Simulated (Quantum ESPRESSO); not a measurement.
# Phonon transport in BP (F-43m) with pw.x and phono3py

Wanted: κ(T) of BP with its sensitivity to mesh, solver and scattering.

Calculated with Quantum ESPRESSO 7.5; DFT PBE, scalar-relativistic, plane waves, GBRV ultrasoft pseudopotentials.

### Step 1. Set-up

The structure is cubic, space group F-43m (No. 216). Conventional cell: a = 4.538 Å, b = 4.538 Å, c = 4.538 Å, α = 90.00°, β = 90.00°, γ = 90.00°. B has 4 P at 1.97 Å nearest. Nearest to P lie 4 B at 1.97 Å. Farther neighbours are not listed.

Coordinates:

```cif
data_structure
_symmetry_space_group_name_H-M 'F-43m'
_symmetry_Int_Tables_number 216
_cell_length_a 4.5380
_cell_length_b 4.5380
_cell_length_c 4.5380
_cell_angle_alpha 90.000
_cell_angle_beta 90.000
_cell_angle_gamma 90.000
_cell_volume 93.45
loop_
_atom_site_label
_atom_site_type_symbol
_atom_site_symmetry_multiplicity
_atom_site_Wyckoff_symbol
_atom_site_fract_x
_atom_site_fract_y
_atom_site_fract_z
_atom_site_occupancy
B1 B 4 a 0.00000 0.00000 0.00000 1
P1 P 4 d 0.25000 0.25000 0.75000 1
```

### Step 2. Probe on a coarse mesh

A cheap single point shows whether the cell is a metal or an insulator and how far it is from rest; that sets the k-mesh and the occupations of what follows.

The input, probe.in:

```
&control
   calculation = 'scf'
   prefix = 'x'
   outdir = './tmp'
   pseudo_dir = './pseudo'
   tprnfor = .true.
   tstress = .true.
   verbosity = 'high'
/
&system
   ibrav = 0
   nat = 2
   ntyp = 2
   ecutwfc = 40.0
   ecutrho = 240.0
   occupations = 'smearing'
   smearing = 'gaussian'
   degauss = 0.01
/
&electrons
   conv_thr = 1.0d-07
   mixing_beta = 0.7
   electron_maxstep = 100
/
ATOMIC_SPECIES
 B      10.8100  B.upf
 P      30.9738  P.upf
CELL_PARAMETERS angstrom
     0.000000000    2.269000000    2.269000000
     2.269000000    0.000000000    2.269000000
     2.269000000    2.269000000    0.000000000
ATOMIC_POSITIONS crystal
 B      0.000000000   0.000000000   0.000000000
 P      0.250000000   0.250000000   0.250000000
K_POINTS automatic
 6 6 6 0 0 0
```

The run is started by

```console
$ OMP_NUM_THREADS=1 mpirun -n 8 pw.x -nk 8 -in probe.in > probe.out
```

What it wrote:

```text
Program PWSCF v.7.5

     This program is part of the open-source Quantum ESPRESSO suite
     for quantum simulation of materials; please cite
         "P. Giannozzi et al., J. Phys.:Condens. Matter 21 395502 (2009);
         "P. Giannozzi et al., J. Phys.:Condens. Matter 29 465901 (2017);
         "P. Giannozzi et al., J. Chem. Phys. 152 154105 (2020);
     in publications or presentations arising from this work. More details at

     Message from routine setup:
     using ibrav=0 with symmetry is DISCOURAGED, use correct ibrav instead

     G-vector sticks info
     --------------------
     sticks:   dense  smooth     PW     G-vecs:    dense   smooth      PW
     Sum         595     409    127                 9841     5329     965

     Using Slab Decomposition

     bravais-lattice index     =            0
     lattice parameter (alat)  =       6.0638  a.u.
     unit-cell volume          =     157.6631 (a.u.)^3
     number of atoms/cell      =            2
     number of atomic types    =            2
     number of electrons       =         8.00
     number of Kohn-Sham states=            8
     kinetic-energy cutoff     =      40.0000  Ry
     charge density cutoff     =     240.0000  Ry
     scf convergence threshold =      1.0E-07
     mixing beta               =       0.7000
     number of iterations used =            8  plain     mixing
     Exchange-correlation=  SLA  PW   PBX  PBC
                           (   1   4   3   4   0   0   0)

     celldm(1)=   6.063849  celldm(2)=   0.000000  celldm(3)=   0.000000
     celldm(4)=   0.000000  celldm(5)=   0.000000  celldm(6)=   0.000000

     crystal axes: (cart. coord. in units of alat)
               a(1) = (   0.000000   0.707107   0.707107 )
               a(2) = (   0.707107   0.000000   0.707107 )
               a(3) = (   0.707107   0.707107   0.000000 )

     reciprocal axes: (cart. coord. in units 2 pi/alat)
               b(1) = ( -0.707107  0.707107  0.707107 )
               b(2) = (  0.707107 -0.707107  0.707107 )
               b(3) = (  0.707107  0.707107 -0.707107 )

     PseudoPot. # 1 for B  read from file:
     ./pseudo/B.upf
     Pseudo is Ultrasoft + core correction, Zval =  3.0
     Using radial grid of  781 points,  4 beta functions with:
                l(1) =   0
                l(2) =   0
                l(3) =   1
                l(4) =   1
     Q(r) pseudized with  8 coefficients,  rinner =    1.100   1.100   1.100

     PseudoPot. # 2 for P  read from file:
     ./pseudo/P.upf
     Pseudo is Ultrasoft + core correction, Zval =  5.0
     Using radial grid of  903 points,  6 beta functions with:
                l(1) =   0
                l(2) =   0
                l(3) =   1
                l(4) =   1
                l(5) =   2
                l(6) =   2
     Q(r) pseudized with  8 coefficients,  rinner =    1.300   1.300   1.300
                                                       1.300   1.300

     atomic species   valence    mass     pseudopotential
     B                 3.00    10.81000     B ( 1.00)
     P                 5.00    30.97380     P ( 1.00)

     24 Sym. Ops. (no inversion) found

                                    s                        frac. trans.

      isym =  1     identity

 cryst.   s( 1) = (     1          0          0      )
                  (     0          1          0      )
                  (     0          0          1      )

 cart.    s( 1) = (  1.0000000 -0.0000000  0.0000000 )
                  ( -0.0000000  1.0000000  0.0000000 )
                  ( -0.0000000  0.0000000  1.0000000 )

      isym =  2     180 deg rotation - cart. axis [0,0,1]

 cryst.   s( 2) = (     0          1         -1      )
                  (     1          0         -1      )
                  (     0          0         -1      )

 cart.    s( 2) = ( -1.0000000  0.0000000  0.0000000 )
                  (  0.0000000 -1.0000000  0.0000000 )
                  (  0.0000000 -0.0000000  1.0000000 )

      isym =  3     180 deg rotation - cart. axis [0,1,0]

 cryst.   s( 3) = (     0         -1          1      )
                  (     0         -1          0      )
                  (     1         -1          0      )

 cart.    s( 3) = ( -1.0000000 -0.0000000 -0.0000000 )
                  (  0.0000000  1.0000000 -0.0000000 )
                  (  0.0000000  0.0000000 -1.0000000 )

      isym =  4     180 deg rotation - cart. axis [1,0,0]

 cryst.   s( 4) = (    -1          0          0      )
                  (    -1          0          1      )
                  (    -1          1          0      )

 cart.    s( 4) = (  1.0000000  0.0000000 -0.0000000 )
                  ( -0.0000000 -1.0000000 -0.0000000 )
                  ( -0.0000000 -0.0000000 -1.0000000 )

      isym =  5     120 deg rotation - cart. axis [-1,-1,-1]

 cryst.   s( 5) = (     0          0          1      )
[...]
cart.    s( 5) = (  0.0000000  1.0000000 -0.0000000 )
[...]
isym =  6     120 deg rotation - cart. axis [-1,1,1]

 cryst.   s( 6) = (     1         -1          0      )
[...]
cart.    s( 6) = ( -0.0000000 -1.0000000 -0.0000000 )
[...]
isym =  7     120 deg rotation - cart. axis [1,1,-1]

 cryst.   s( 7) = (    -1          1          0      )
[...]
cart.    s( 7) = ( -0.0000000  1.0000000  0.0000000 )
[...]
isym =  8     120 deg rotation - cart. axis [1,-1,1]

 cryst.   s( 8) = (     0          0         -1      )
[...]
cart.    s( 8) = (  0.0000000 -1.0000000  0.0000000 )
[...]
isym =  9     120 deg rotation - cart. axis [1,1,1]

 cryst.   s( 9) = (     0          1          0      )
[...]
cart.    s( 9) = ( -0.0000000  0.0000000  1.0000000 )
[...]
isym = 10     120 deg rotation - cart. axis [-1,1,-1]

 cryst.   s(10) = (    -1          0          1      )
[...]
cart.    s(10) = (  0.0000000 -0.0000000  1.0000000 )
[...]
isym = 11     120 deg rotation - cart. axis [1,-1,-1]

 cryst.   s(11) = (     1          0         -1      )
[...]
cart.    s(11) = (  0.0000000  0.0000000 -1.0000000 )
[...]
isym = 12     120 deg rotation - cart. axis [-1,-1,1]

 cryst.   s(12) = (     0         -1          0      )
[...]
cart.    s(12) = ( -0.0000000 -0.0000000 -1.0000000 )
[...]
isym = 13     inv. 180 deg rotation - cart. axis [1,1,0]

[...]
occupation numbers
     1.0000   1.0000   1.0000   1.0000   0.0000   0.0000   0.0000   0.0000

          k = 0.1179 0.1179-0.1179 (   661 PWs)   bands (ev):

    -5.7357   6.3882   8.5566   8.5566  13.2447  13.5296  13.5296  17.8937

     occupation numbers
     1.0000   1.0000   1.0000   1.0000   0.0000   0.0000   0.0000   0.0000

          k = 0.2357 0.2357-0.2357 (   658 PWs)   bands (ev):

    -4.3191   2.4949   7.7537   7.7537  13.1235  14.0789  14.0789  19.3351

     occupation numbers
     1.0000   1.0000   1.0000   1.0000   0.0000   0.0000   0.0000   0.0000

          k =-0.3536-0.3536 0.3536 (   652 PWs)   bands (ev):

    -2.9103   0.1927   7.4643   7.4643  13.0071  13.9335  13.9335  19.3548

     occupation numbers
     1.0000   1.0000   1.0000   1.0000   0.0000   0.0000   0.0000   0.0000

          k = 0.2357 0.0000-0.0000 (   673 PWs)   bands (ev):

    -5.5687   7.2870   7.4908   7.4908  11.6680  15.0786  15.0786  16.1196

     occupation numbers
     1.0000   1.0000   1.0000   1.0000   0.0000   0.0000   0.0000   0.0000

          k = 0.3536 0.1179-0.1179 (   675 PWs)   bands (ev):

    -4.4456   3.9084   6.6938   6.6971  12.1691  15.4323  15.8413  16.1535

     occupation numbers
     1.0000   1.0000   1.0000   1.0000   0.0000   0.0000   0.0000   0.0000

          k =-0.2357-0.4714 0.4714 (   678 PWs)   bands (ev):

    -2.7582   0.8881   5.6418   6.6454  12.5177  15.5775  15.6664  18.1554

     occupation numbers
     1.0000   1.0000   1.0000   1.0000   0.0000   0.0000   0.0000   0.0000

          k =-0.1179-0.3536 0.3536 (   672 PWs)   bands (ev):

    -3.3078   1.7304   5.1940   7.3290  13.1719  15.0277  15.5188  19.0865

     occupation numbers
     1.0000   1.0000   1.0000   1.0000   0.0000   0.0000   0.0000   0.0000

          k = 0.0000-0.2357 0.2357 (   662 PWs)   bands (ev):

[...]
occupation numbers
[...]
k = 0.4714 0.0000-0.0000 (   680 PWs)   bands (ev):

[...]
occupation numbers
[...]
k =-0.1179-0.5893 0.5893 (   674 PWs)   bands (ev):

[...]
occupation numbers
[...]
k =-0.0000-0.4714 0.4714 (   680 PWs)   bands (ev):

[...]
occupation numbers
[...]
k =-0.7071 0.0000 0.0000 (   692 PWs)   bands (ev):

    -1.3826   0.6470   5.1079   5.1079  10.5653  10.8843  21.3053  21.3053

     occupation numbers
     1.0000   1.0000   1.0000   1.0000   0.0000   0.0000   0.0000   0.0000

          k =-0.2357-0.4714 0.7071 (   670 PWs)   bands (ev):

    -3.0969   2.7003   4.2196   5.9601  13.2291  14.7586  15.6923  18.7156

     occupation numbers
     1.0000   1.0000   1.0000   1.0000   0.0000   0.0000   0.0000   0.0000

          k =-0.1179-0.3536 0.5893 (   682 PWs)   bands (ev):

    -1.7956   1.1118   3.7247   5.2492  13.7315  14.9273  17.8204  18.3723

     occupation numbers
     1.0000   1.0000   1.0000   1.0000   0.0000   0.0000   0.0000   0.0000

          k =-0.7071 0.2357 0.0000 (   682 PWs)   bands (ev):

    -1.1837   1.0072   3.9241   4.0476  13.0558  13.6704  18.3291  18.9895

     occupation numbers
     1.0000   1.0000   1.0000   1.0000   0.0000   0.0000   0.0000   0.0000

     the Fermi energy is     9.9001 ev

!    total energy              =     -21.97220260 Ry
     estimated scf accuracy    <       0.00000001 Ry
     smearing contrib. (-TS)   =      -0.00000000 Ry
     internal energy E=F+TS    =     -21.97220260 Ry

     The total energy is F=E-TS. E is the sum of the following terms:
     one-electron contribution =       6.73553496 Ry
     hartree contribution      =       1.27048193 Ry
     xc contribution           =      -8.99497994 Ry
     ewald contribution        =     -20.98323955 Ry

     convergence has been achieved in   6 iterations

     Forces acting on atoms (cartesian axes, Ry/au):

     atom    1 type  1   force =     0.00000000    0.00000000    0.00000000
     atom    2 type  2   force =     0.00000000    0.00000000    0.00000000
     The non-local contrib.  to forces
     atom    1 type  1   force =     0.00000000    0.00000000    0.00000000
     atom    2 type  2   force =     0.00000000    0.00000000    0.00000000
     The ionic contribution  to forces
     atom    1 type  1   force =    -0.00000000    0.00000000    0.00000000
     atom    2 type  2   force =    -0.00000000    0.00000000   -0.00000000
     The local contribution  to forces
     atom    1 type  1   force =    -0.00000000   -0.00000000    0.00000000
     atom    2 type  2   force =     0.00000000    0.00000000    0.00000000
     The core correction contribution to forces
     atom    1 type  1   force =     0.00000000    0.00000000   -0.00000000
     atom    2 type  2   force =    -0.00000000   -0.00000000    0.00000000
     The Hubbard contrib.    to forces
     atom    1 type  1   force =     0.00000000    0.00000000    0.00000000
     atom    2 type  2   force =     0.00000000    0.00000000    0.00000000
     The SCF correction term to forces
     atom    1 type  1   force =    -0.00000000    0.00000000    0.00000000
     atom    2 type  2   force =     0.00000000   -0.00000000   -0.00000000

     Total force =     0.000000     Total SCF correction =     0.000000

     Computing stress (Cartesian axis) and pressure

          total   stress  (Ry/bohr**3)                   (kbar)     P=       10.53
   0.00007161  -0.00000000   0.00000000           10.53       -0.00        0.00
  -0.00000000   0.00007161   0.00000000           -0.00       10.53        0.00
   0.00000000   0.00000000   0.00007161            0.00        0.00       10.53

     kinetic stress (kbar)   5521.15     -0.00     -0.00
                               -0.00   5521.15     -0.00
                               -0.00     -0.00   5521.15

     local   stress (kbar)   -725.57     -0.00      0.00
                               -0.00   -725.57      0.00
                                0.00      0.00   -725.57

     nonloc. stress (kbar)   3245.85     -0.00     -0.00
                               -0.00   3245.85     -0.00
                               -0.00     -0.00   3245.85

     hartree stress (kbar)    395.13      0.00     -0.00
                                0.00    395.13     -0.00
                               -0.00     -0.00    395.13

     exc-cor stress (kbar)   1138.61     -0.00      0.00
                               -0.00   1138.61      0.00
                                0.00      0.00   1138.61

     corecor stress (kbar)  -3038.62      0.00      0.00
                                0.00  -3038.62     -0.00
                                0.00     -0.00  -3038.62

     ewald   stress (kbar)  -6526.03      0.00      0.00
                                0.00  -6526.03      0.00
                                0.00      0.00  -6526.03

     hubbard stress (kbar)      0.00      0.00      0.00
                                0.00      0.00      0.00
                                0.00      0.00      0.00

     DFT-D   stress (kbar)      0.00      0.00      0.00
[...]
XDM     stress (kbar)      0.00      0.00      0.00
[...]
dft-nl  stress (kbar)      0.00      0.00      0.00
                                0.00      0.00      0.00
                                0.00      0.00      0.00

     TS-vdW  stress (kbar)      0.00      0.00      0.00
                                0.00      0.00      0.00
                                0.00      0.00      0.00

     MDB     stress (kbar)      0.00      0.00      0.00
                                0.00      0.00      0.00
                                0.00      0.00      0.00

     3D-RISM stress (kbar)      0.00      0.00      0.00
                                0.00      0.00      0.00
                                0.00      0.00      0.00

     Writing all to output data dir ./tmp/x.save/ :
     XML data file, charge density, pseudopotentials, collected wavefunctions

   JOB DONE.
```

It took 1.1 s on 8 MPI ranks of Arm Neoverse V2, shared host.

A gap read on the k-mesh alone can miss the band edges.

This step gave:

```yaml
volume_per_atom: 11.68 Å³
pressure: 1.053 GPa
gap_on_the_k_mesh: 1.345 eV
```

The start is under 1.1 GPa at this level and looks like an insulator or semiconductor on this mesh.

(Part 1 of 5 ends here.)

[Logs are printed without paths, hosts, clocks, repeated set-up lines and the standing remarks that a program may print on its own settings, such as how far it seeks lower states.]

[Hosts, paths, dates, database ids (printed as entryN), source tags and the programs' standing remarks are cut or masked in the printed files.]

[A step with changed settings may run another functional than the one named; its input shows which.]

[Of the runs on displaced cells, only some may be shown.]
